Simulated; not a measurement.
# The (110) face of fcc Pd (8-atom slab): surface electronic structure, part 2 of 3

Wanted: the bands by layer, the work function or ionisation potential, and valence spectra of the (110) face of fcc Pd (8-atom slab). Spin–orbit coupling is left out of the bands unless a step names it.

DFT, PBEsol, plane-wave PAW, scalar-relativistic; PAW set soft_1.

So far, work function, upper face (eV): step 3 (relaxation) 4.85.

## Step 4: Layer-resolved bands, DOS and potential (continued)

A(k,E), middle over k along the path and E. Zero: Fermi level.

Ten even steps from '_' (0.04 eV⁻¹) to '@' (4.67 eV⁻¹), each cell a mean:
```
____________________________::::....______________..__..____
____________________________::----::::________..__......____
__......____________________..______..::::::..__..........__
..____..__________________..________________....__..........
......______________..____::____________________::......::..
--::::::::::::::::------==============------..____..::..::--
@@##++==========--::--++##########**++++******==--::--==++@@
++****++==========++********++++++====------==++==----==**++
--==********++**##%%####**++**++====----------========++==--
++++======++**##**++++**++==----======::----========++****++
++******++++++====++++--::......::==**==------==++**##++++++
##%%@@@@%%##****++++====::::::::--==++##**************######
##**++**####****====::::::----------==++########%%@@##%%%%##
::::--::::--++++++==----========----::--++**##%%######--::::
--::....::----==++**++====++++++--::::==++******##==--==----
::----====--::::--++%%##**++--==++####**==--::::--**##++--::
**++==++========--::::++##******####**==--------::..::==****
::--::....................::--::::..____....____________..::
____....__________....______________________________________
______....______....________________________________________
__________......____________________________________________
____________________________________________________________
```
Columns: k along the path (Å⁻¹) from 0 to 3.90; rows upwards: E (eV) from -7.7 to 2.97.

Peaks of A(k,E) at the labelled points: for each region the eleven nearest the zero at most, each over 6 % of that point's highest, and the highest may be left out; weight and spread sum the levels within three half widths or 0.3 eV, so near peaks share levels. Peaks of the spectral function, the first 40 of 119 rows:

| point | weight on | E (eV) | A (1/eV) | weight near the peak | rms spread of levels (eV) |
| --- | --- | --- | --- | --- | --- |
| X | total | -4.96 | 8.443 | 6 | 0.168 |
| X | total | -4.24 | 6.27 | 4 | 0.127 |
| X | total | -4.02 | 6.272 | 4 | 0.127 |
| X | total | -2.88 | 13.72 | 12 | 0.253 |
| X | total | -2.52 | 10.98 | 8 | 0.18 |
| X | total | -2 | 10.47 | 4 | 0.026 |
| X | total | -1.52 | 10.2 | 4 | 0.024 |
| X | total | -1.06 | 6.481 | 4 | 0.216 |
| X | total | -0.2 | 18.24 | 12 | 0.169 |
| X | total | 0.46 | 6.009 | 4 | 0.216 |
| X | total | 1.2 | 4.825 | 2 | 0 |
| X | top | -4.94 | 1.691 | 1.035 | 0.156 |
| X | top | -4.24 | 2.048 | 1.175 | 0.12 |
| X | top | -2.92 | 2.59 | 2.201 | 0.247 |
| X | top | -2.52 | 2.846 | 1.633 | 0.168 |
| X | top | -2 | 2.829 | 1.089 | 0.026 |
| X | top | -1.52 | 2.958 | 1.192 | 0.024 |
| X | top | -1.06 | 1.654 | 1.093 | 0.216 |
| X | top | -0.18 | 5.148 | 3.198 | 0.143 |
| X | top | 0.46 | 1.633 | 1.202 | 0.215 |
| X | top | 1.2 | 1.344 | 0.559 | 0 |
| X | middle | -5.28 | 3.242 | 2.797 | 0.175 |
| X | middle | -4.98 | 3.474 | 2.797 | 0.175 |
| X | middle | -4 | 2.223 | 1.155 | 0.117 |
| X | middle | -2.88 | 5.993 | 4.325 | 0.213 |
| X | middle | -2.54 | 3.472 | 3.888 | 0.179 |
| X | middle | -2 | 3.747 | 1.478 | 0.026 |
| X | middle | -1.52 | 2.957 | 1.092 | 0.024 |
| X | middle | -1.06 | 2.162 | 1.135 | 0.213 |
| X | middle | -0.22 | 6.219 | 4.032 | 0.165 |
| X | middle | 0.46 | 2.103 | 1.072 | 0.198 |
| X | middle | 1.2 | 1.405 | 0.57 | 0 |
| Γ | total | -3.44 | 7.114 | 5 | 0.251 |
| Γ | total | -2.8 | 11.2 | 8 | 0.174 |
| Γ | total | -2.16 | 9.157 | 8 | 0.261 |
| Γ | total | -1.9 | 7.902 | 8 | 0.276 |
| Γ | total | -1.52 | 8.926 | 9 | 0.275 |
| Γ | total | -1.18 | 10.94 | 9 | 0.247 |
| Γ | total | -0.46 | 5.699 | 6 | 0.263 |
| Γ | total | -0.16 | 8.186 | 6 | 0.238 |

The DOS has structure finer than the step of the table below, so its rows give means over 0.5 eV, whole bins alone (the curve runs from -8.82 to 2.67 eV). Peaks (eV: height): total -4.53: 14.9, -2.52: 21.6, -0.12: 21.1; Pd 4d -4.53: 14.1, -2.52: 20.6, -0.12: 20.3; Pd 5p* 0.78: 1.73, 1.18: 1.82, 1.77: 2.56, 2.38: 2.16; Pd 5s -4.72: 0.105.

* holds the states left over by the projection beside any projected weight of its own. Table of DOS by E, zero at the Fermi level; means over each step; values in states/eV/cell:

| E (eV) | total | Pd 4d | Pd 5p* | Pd 5s |
| --- | --- | --- | --- | --- |
| -8.0 | 0 | 0 | 0 | 0 |
| -7.5 | 5.9e-4 | 0 | 5.8e-4 | 0 |
| -7.0 | 0.187 | 0.00319 | 0.184 | 6.0e-6 |
| -6.5 | 0.417 | 0.0213 | 0.395 | 6.4e-5 |
| -6.0 | 0.837 | 0.128 | 0.708 | 7.5e-4 |
| -5.5 | 2.04 | 1.17 | 0.855 | 0.0154 |
| -5.0 | 9.97 | 8.67 | 1.21 | 0.0934 |
| -4.5 | 14.4 | 13.6 | 0.737 | 0.0897 |
| -4.0 | 11.7 | 11.2 | 0.463 | 0.0383 |
| -3.5 | 14.3 | 13.6 | 0.618 | 0.0206 |
| -3.0 | 15.4 | 14.6 | 0.732 | 0.0127 |
| -2.5 | 19.0 | 18.1 | 0.921 | 0.0122 |
| -2.0 | 14.2 | 13.4 | 0.787 | 0.00660 |
| -1.5 | 15.2 | 14.4 | 0.768 | 0.00783 |
| -1.0 | 15.5 | 14.7 | 0.815 | 0.00813 |
| -0.5 | 16.6 | 15.8 | 0.806 | 0.00752 |
| 0.0 | 16.7 | 15.7 | 1.01 | 0.00778 |
| 0.5 | 3.12 | 1.78 | 1.33 | 0.00543 |
| 1.0 | 2.17 | 0.593 | 1.57 | 0.00447 |
| 1.5 | 2.06 | 0.372 | 1.69 | 0.00274 |
| 2.0 | 2.40 | 0.319 | 2.08 | 0.00208 |

Sums over each group's atoms; a table of it gives point samples, which can step over narrow peaks. Table of DOS of the group by E, zero at the Fermi level; 7 of 10 lines; values in states/eV:

| E (eV) | other layers: Pd 4d | middle: Pd 4d | layer 1: Pd 4d | layer 3: Pd 4d | layer 2: Pd 4d | other layers: Pd 5s | middle: Pd 5s |
| --- | --- | --- | --- | --- | --- | --- | --- |
| -8.78 | 0 | 0 | 0 | 0 | 0 | 0 | 0 |
| -8.18 | 0 | 0 | 0 | 0 | 0 | 0 | 0 |
| -7.58 | 0 | 0 | 0 | 0 | 0 | 0 | 0 |
| -6.97 | 0.00118 | 8.2e-4 | 4.5e-4 | 2.9e-4 | 4.4e-4 | 2.6e-6 | 5.0e-7 |
| -6.58 | 0.00775 | 0.00334 | 0.00278 | 0.00209 | 0.00288 | 1.6e-5 | 1.9e-5 |
| -5.97 | 0.0553 | 0.0395 | 0.0121 | 0.0191 | 0.0241 | 2.8e-4 | 2.5e-4 |
| -5.38 | 0.544 | 0.750 | 0.0798 | 0.300 | 0.165 | 0.00718 | 0.0103 |
| -4.78 | 4.21 | 3.93 | 0.544 | 2.17 | 1.50 | 0.0353 | 0.0334 |
| -4.17 | 4.35 | 2.98 | 0.860 | 1.80 | 1.69 | 0.0224 | 0.00791 |
| -3.58 | 5.24 | 2.81 | 1.71 | 1.44 | 2.09 | 0.0103 | 0.00255 |
| -3.17 | 5.32 | 3.53 | 1.78 | 1.52 | 2.01 | 0.00619 | 0.00204 |
| -2.58 | 7.29 | 5.48 | 2.47 | 2.47 | 2.35 | 0.00554 | 0.00277 |
| -1.98 | 5.16 | 2.75 | 2.18 | 1.42 | 1.56 | 0.00243 | 9.6e-4 |
| -1.38 | 5.49 | 3.28 | 2.18 | 1.67 | 1.65 | 0.00256 | 0.00175 |
| -0.78 | 5.42 | 3.28 | 2.29 | 1.50 | 1.63 | 0.00234 | 0.00238 |
| -0.17 | 7.44 | 4.74 | 2.64 | 2.34 | 2.45 | 0.00276 | 0.00208 |
| 0.03 | 6.42 | 4.15 | 2.15 | 2.16 | 2.12 | 0.00299 | 0.00218 |
| 0.42 | 0.582 | 0.359 | 0.197 | 0.204 | 0.181 | 0.00208 | 0.00131 |
| 0.82 | 0.263 | 0.177 | 0.0923 | 0.0857 | 0.0852 | 0.00186 | 0.00149 |
| 1.43 | 0.129 | 0.0843 | 0.0409 | 0.0398 | 0.0487 | 9.8e-4 | 8.0e-4 |
| 2.02 | 0.106 | 0.0830 | 0.0294 | 0.0385 | 0.0379 | 5.9e-4 | 7.7e-4 |
| 2.62 | 0.0784 | 0.0529 | 0.0209 | 0.0286 | 0.0289 | 4.7e-4 | 2.7e-4 |

This run's widths, added to any smearing of the DOS itself: Gaussian 0.35 eV, Lorentzian 0.2 eV plus 0.05 an eV of depth. Intensity against binding energy, zero at the Fermi level; values in % of the maximum within 13 eV:

| binding energy (eV) | 21.2 eV | 100 eV | 1486.7 eV | 2984.3 eV | 5414.7 eV |
| --- | --- | --- | --- | --- | --- |
| -1.0 | 3.51 | 3.59 | 3.49 | 3.48 | 3.48 |
| -0.5 | 8.29 | 8.46 | 8.22 | 8.20 | 8.20 |
| 0.0 | 59.0 | 60.1 | 58.6 | 58.5 | 58.5 |
| 0.5 | 94.3 | 98.5 | 92.7 | 92.4 | 92.2 |
| 1.0 | 90.3 | 93.4 | 89.1 | 88.9 | 88.8 |
| 1.5 | 89.4 | 93.0 | 88.0 | 87.8 | 87.7 |
| 2.0 | 87.2 | 90.2 | 85.9 | 85.8 | 85.7 |
| 2.5 | 99.3 | 99.6 | 99.2 | 99.2 | 99.2 |
| 3.0 | 88.4 | 87.9 | 88.5 | 88.6 | 88.6 |
| 3.5 | 79.4 | 79.5 | 79.3 | 79.3 | 79.3 |
| 4.0 | 68.7 | 66.2 | 69.6 | 69.8 | 70.0 |
| 4.5 | 66.9 | 61.6 | 69.0 | 69.4 | 69.9 |
| 5.0 | 44.7 | 39.8 | 46.6 | 47.1 | 47.8 |
| 5.5 | 16.4 | 14.6 | 17.0 | 17.3 | 17.8 |
| 6.0 | 6.26 | 5.66 | 6.38 | 6.57 | 6.86 |
| 6.5 | 3.36 | 3.07 | 3.40 | 3.51 | 3.69 |
| 7.0 | 2.14 | 1.98 | 2.16 | 2.22 | 2.32 |
| 7.5 | 1.50 | 1.42 | 1.52 | 1.54 | 1.58 |
| 8.0 | 1.14 | 1.08 | 1.15 | 1.16 | 1.18 |
| 8.5 | 0.899 | 0.860 | 0.912 | 0.919 | 0.930 |

Maxima picked by a test of local sharpness, so broad peaks and shoulders can be missing; peaks within 0.45 eV of a curve's cut are left out. Valence peaks, by row:

| photon energy (eV) | binding energy (eV) | height (% of the maximum within 13 eV) | main shell | its share (%) |
| --- | --- | --- | --- | --- |
| 21.2 | 2.55 | 100 | Pd 4d | 99.69 |
| 21.2 | 0.4 | 95.51 | Pd 4d | 99.71 |
| 100 | 2.55 | 100 | Pd 4d | 99.88 |
| 100 | 1.65 | 93.32 | Pd 4d | 99.88 |
| 100 | 0.4 | 99.32 | Pd 4d | 99.9 |
| 1487 | 4.35 | 70.22 | Pd 4d | 99.67 |
| 1487 | 2.55 | 100 | Pd 4d | 99.77 |
| 1487 | 0.4 | 94 | Pd 4d | 99.78 |
| 2984 | 4.35 | 70.62 | Pd 4d | 99.3 |
| 2984 | 2.55 | 100 | Pd 4d | 99.54 |
| 2984 | 0.35 | 93.74 | Pd 4d | 99.57 |
| 5415 | 4.35 | 71.01 | Pd 4d | 98.54 |
| 5415 | 2.55 | 100 | Pd 4d | 99.12 |
| 5415 | 0.35 | 93.6 | Pd 4d | 99.18 |

The planar mean, electrostatic potential oscillates, so the rows of the table below give means over windows of 1.41 Å about each position, cut where the curve ends. Its maxima inside the range that stand out by 2 % of the span (Å: eV): 7.2: -9.60, 8.6: -6.72, 9.9: -7.87, 11.3: -7.29, 12.7: -7.87, 14.0: -6.72, 15.4: -9.60. Its minima: 6.6: -10.6, 7.8: -10.9, 9.3: -10.7, 10.6: -10.8, 12.0: -10.8, 13.3: -10.7, 14.9: -10.9, 16.0: -10.6.

From the Fermi level. Table of planar mean, electrostatic potential by z; means over each step:

| z (Å) | planar mean, electrostatic potential (eV) |
| --- | --- |
| 0.70 | 4.85 |
| 2.11 | 4.85 |
| 3.52 | 4.84 |
| 4.93 | 4.31 |
| 6.34 | -6.03 |
| 7.75 | -9.63 |
| 9.16 | -8.79 |
| 10.57 | -9.04 |
| 11.98 | -9.01 |
| 13.39 | -8.84 |
| 14.80 | -9.48 |
| 16.21 | -6.65 |
| 17.62 | 4.17 |
| 19.03 | 4.84 |
| 20.44 | 4.85 |
| 21.85 | 4.85 |

Shapes are the site's partial DOS without matrix elements, which overweights lines from ligand s bands. Table of intensity, Pd L-beta2 by emission energy less the core level's binding energy, zero at the Fermi level; read off at these points:

emission energy less the core level's binding energy (eV), intensity, Pd L-beta2 (% of the unpolarised maximum) and a bar:
```
    -8.82        7.5 
    -8.53        8.4 
    -8.22        9.5 #
    -8.03       10.3 #
    -7.72       11.7 #
    -7.42       13.5 ##
    -7.12       15.7 ###
    -6.92       17.5 ###
    -6.62       20.7 ####
    -6.33       24.9 ######
    -6.03       30.2 #######
    -5.83       34.4 #########
    -5.53       41.9 ###########
    -5.22       50.3 ##############
    -4.92       59.1 #################
    -4.72       64.7 ###################
    -4.42       72.4 #####################
    -4.12       79.0 #######################
    -3.83       84.7 #########################
    -3.62       88.1 ##########################
    -3.33       92.6 ############################
    -3.02       96.3 #############################
    -2.73       98.8 ##############################
    -2.52       99.7 ##############################
    -2.33      100.0 ##############################
    -2.23      100.0 ##############################
    -1.93       99.2 ##############################
    -1.62       97.6 #############################
    -1.43       96.0 #############################
    -1.12       92.7 ############################
    -0.82       87.9 ##########################
    -0.53       81.0 ########################
    -0.33       75.2 ######################
    -0.03       64.7 ###################
     0.28       53.5 ###############
     0.57       43.1 ############
     0.78       37.2 ##########
     1.07       30.0 #######
     1.38       24.5 #####
```

Sums over each group's atoms; left-over states aren't shared out by site. Site centres, by row:

| group | element | shell | occupied states | centre of occupied part (eV) | centre up to the window's top (eV) |
| --- | --- | --- | --- | --- | --- |
| layer 1 | Pd | 5s | 0.0152 | -3.666 | -3.37 |
| layer 1 | Pd | 4d | 9.345 | -2.022 | -1.885 |
| layer 2 | Pd | 5s | 0.02064 | -3.946 | -3.663 |
| layer 2 | Pd | 4d | 9.315 | -2.506 | -2.335 |
| layer 3 | Pd | 5s | 0.02182 | -4.267 | -3.954 |
| layer 3 | Pd | 4d | 9.297 | -2.661 | -2.477 |
| middle | Pd | 5s | 0.04322 | -4.286 | -3.972 |
| middle | Pd | 4d | 18.61 | -2.6 | -2.421 |
| other layers | Pd | 5s | 0.05765 | -3.994 | -3.696 |
| other layers | Pd | 4d | 27.96 | -2.396 | -2.232 |

Recipe: projected DOS times atomic cross section and asymmetry factor (linear light, 0° from the polarisation), occupied states only, Fermi edge at 300 K, a Lorentzian width of 0.2 eV growing by 0.05 eV per eV of binding energy, and a resolution of 0.35 eV. Each atom is damped by exp[−depth/(λ cos θ)], θ = 60° from the normal, λ from the universal curve. Curves are cut 10 eV under the photon energy, above any shell that the free atom's threshold puts out of reach, or at the lower edge of the window: 8.8 eV at 21.2 eV, 8.8 eV at 100 eV, 8.8 eV at 1486.7 eV, 8.8 eV at 2984.3 eV and 8.8 eV at 5414.7 eV. A star in tables and legends marks shells that hold the states left over by the projection (6.4 % of the filled ones), a stand-in for orbitals that the files don't project on. Matrix elements of the solid and inelastic losses aren't modelled, nor non-dipole terms, which matter above 3 keV.

How the area divides among the shells (%):

| shell | 21.2 eV | 100 eV | 1486.7 eV | 2984.3 eV | 5414.7 eV |
| --- | --- | --- | --- | --- | --- |
| Pd 4d | 99.6 | 99.8 | 99.7 | 99.3 | 98.7 |

Cross sections used, in Mb an electron:

| shell | 21.2 eV | 100 eV | 1486.7 eV | 2984.3 eV | 5414.7 eV |
| --- | --- | --- | --- | --- | --- |
| Pd 4d | 2.7 | 0.034 | 0.0016 | 2.0e-4 | 2.7e-5 |

Regions along c: top from 14.1 to 20.0 Å, middle from 9.4 to 13.3 Å.

States with weight above 0.08 nearest the zero at X of the zone, within the window kept, -6.9 to 2.9 eV (levels that the program groups as degenerate share a row):

| E (eV) | weight, total | weight, top | weight, middle |
| --- | --- | --- | --- |
| -1.49 | 2.00 | 0.59 | 0.47 |
| -1.05 | 2.00 | 0.51 | 0.66 |
| -0.53 | 2.00 | 0.24 | 1.00 |
| -0.25 | 2.00 | 0.42 | 1.04 |
| -0.22 | 2.00 | 0.33 | 1.02 |
| -0.20 | 2.00 | 0.79 | 0.25 |
| -0.12 | 2.00 | 0.74 | 0.41 |
| 0.04 | 2.00 | 0.68 | 0.32 |
| 0.47 | 2.00 | 0.53 | 0.75 |
| 1.20 | 2.00 | 0.56 | 0.57 |

States with weight above 0.08 nearest the zero at Y of the zone, within the window kept, -6.9 to 2.9 eV (levels that the program groups as degenerate share a row):

| E (eV) | weight, total | weight, top | weight, middle |
| --- | --- | --- | --- |
| -1.67 | 2.00 | 0.50 | 0.65 |
| -1.10 | 2.00 | 0.62 | 0.63 |
| -1.05 | 2.00 | 0.31 | 0.94 |
| -0.92 | 2.00 | 0.66 | 0.56 |
| -0.50 | 2.00 | 0.61 | 0.71 |
| -0.40 | 2.00 | 0.55 | 0.70 |
| -0.09 | 2.00 | 0.71 | 0.34 |
| -0.08 | 2.00 | 0.42 | 0.72 |
| 0.08 | 2.00 | 0.42 | 0.74 |
| 0.23 | 2.00 | 0.40 | 0.83 |

States with weight above 0.08 nearest the zero at S of the zone, within the window kept, -6.9 to 2.9 eV (levels that the program groups as degenerate share a row):

| E (eV) | weight, total | weight, top | weight, middle |
| --- | --- | --- | --- |
| -2.19 | 2.00 | 0.55 | 0.56 |
| -1.62 | 2.00 | 0.67 | 0.49 |
| -1.44 | 2.00 | 0.64 | 0.66 |
| -1.19 | 2.00 | 0.48 | 0.53 |
| -0.53 | 2.00 | 0.51 | 0.73 |
| -0.11 | 2.00 | 0.16 | 1.38 |
| -0.05 | 2.00 | 0.61 | 0.38 |
| 0.01 | 2.00 | 0.83 | 0.17 |
| 0.18 | 2.00 | 0.47 | 0.71 |
| 1.69 | 2.00 | 0.48 | 0.75 |

The largest force component on a free atom is 0.046 eV/Å, a little over the usual target of 0.03 eV/Å. At the Fermi level the DOS is 19.04 states/eV a cell, and on the broadened curves Pd 4d holds 95 % of the total there.

The run (SCF, states at listed k-points and DOS, PBEsol, Pd, 8 atoms, k-mesh 10×14×1, cutoff 420 eV) took 17 s on 8 threads of Arm Neoverse V2, shared host.

(Continued in part 3 of 3.)

[Logs are printed without paths, hosts, clocks, repeated set-up lines and the standing remarks that a program may print on its own settings, such as how far it seeks lower states.]

[Hosts, paths, dates, database ids (printed as entryN), source tags and the programs' standing remarks are cut or masked in the printed files.]

[Maps of the electrostatic potential energy from the program leave out the sawtooth potential of an applied field or a dipole correction, so their vacuum need not be flat; work functions include it.]
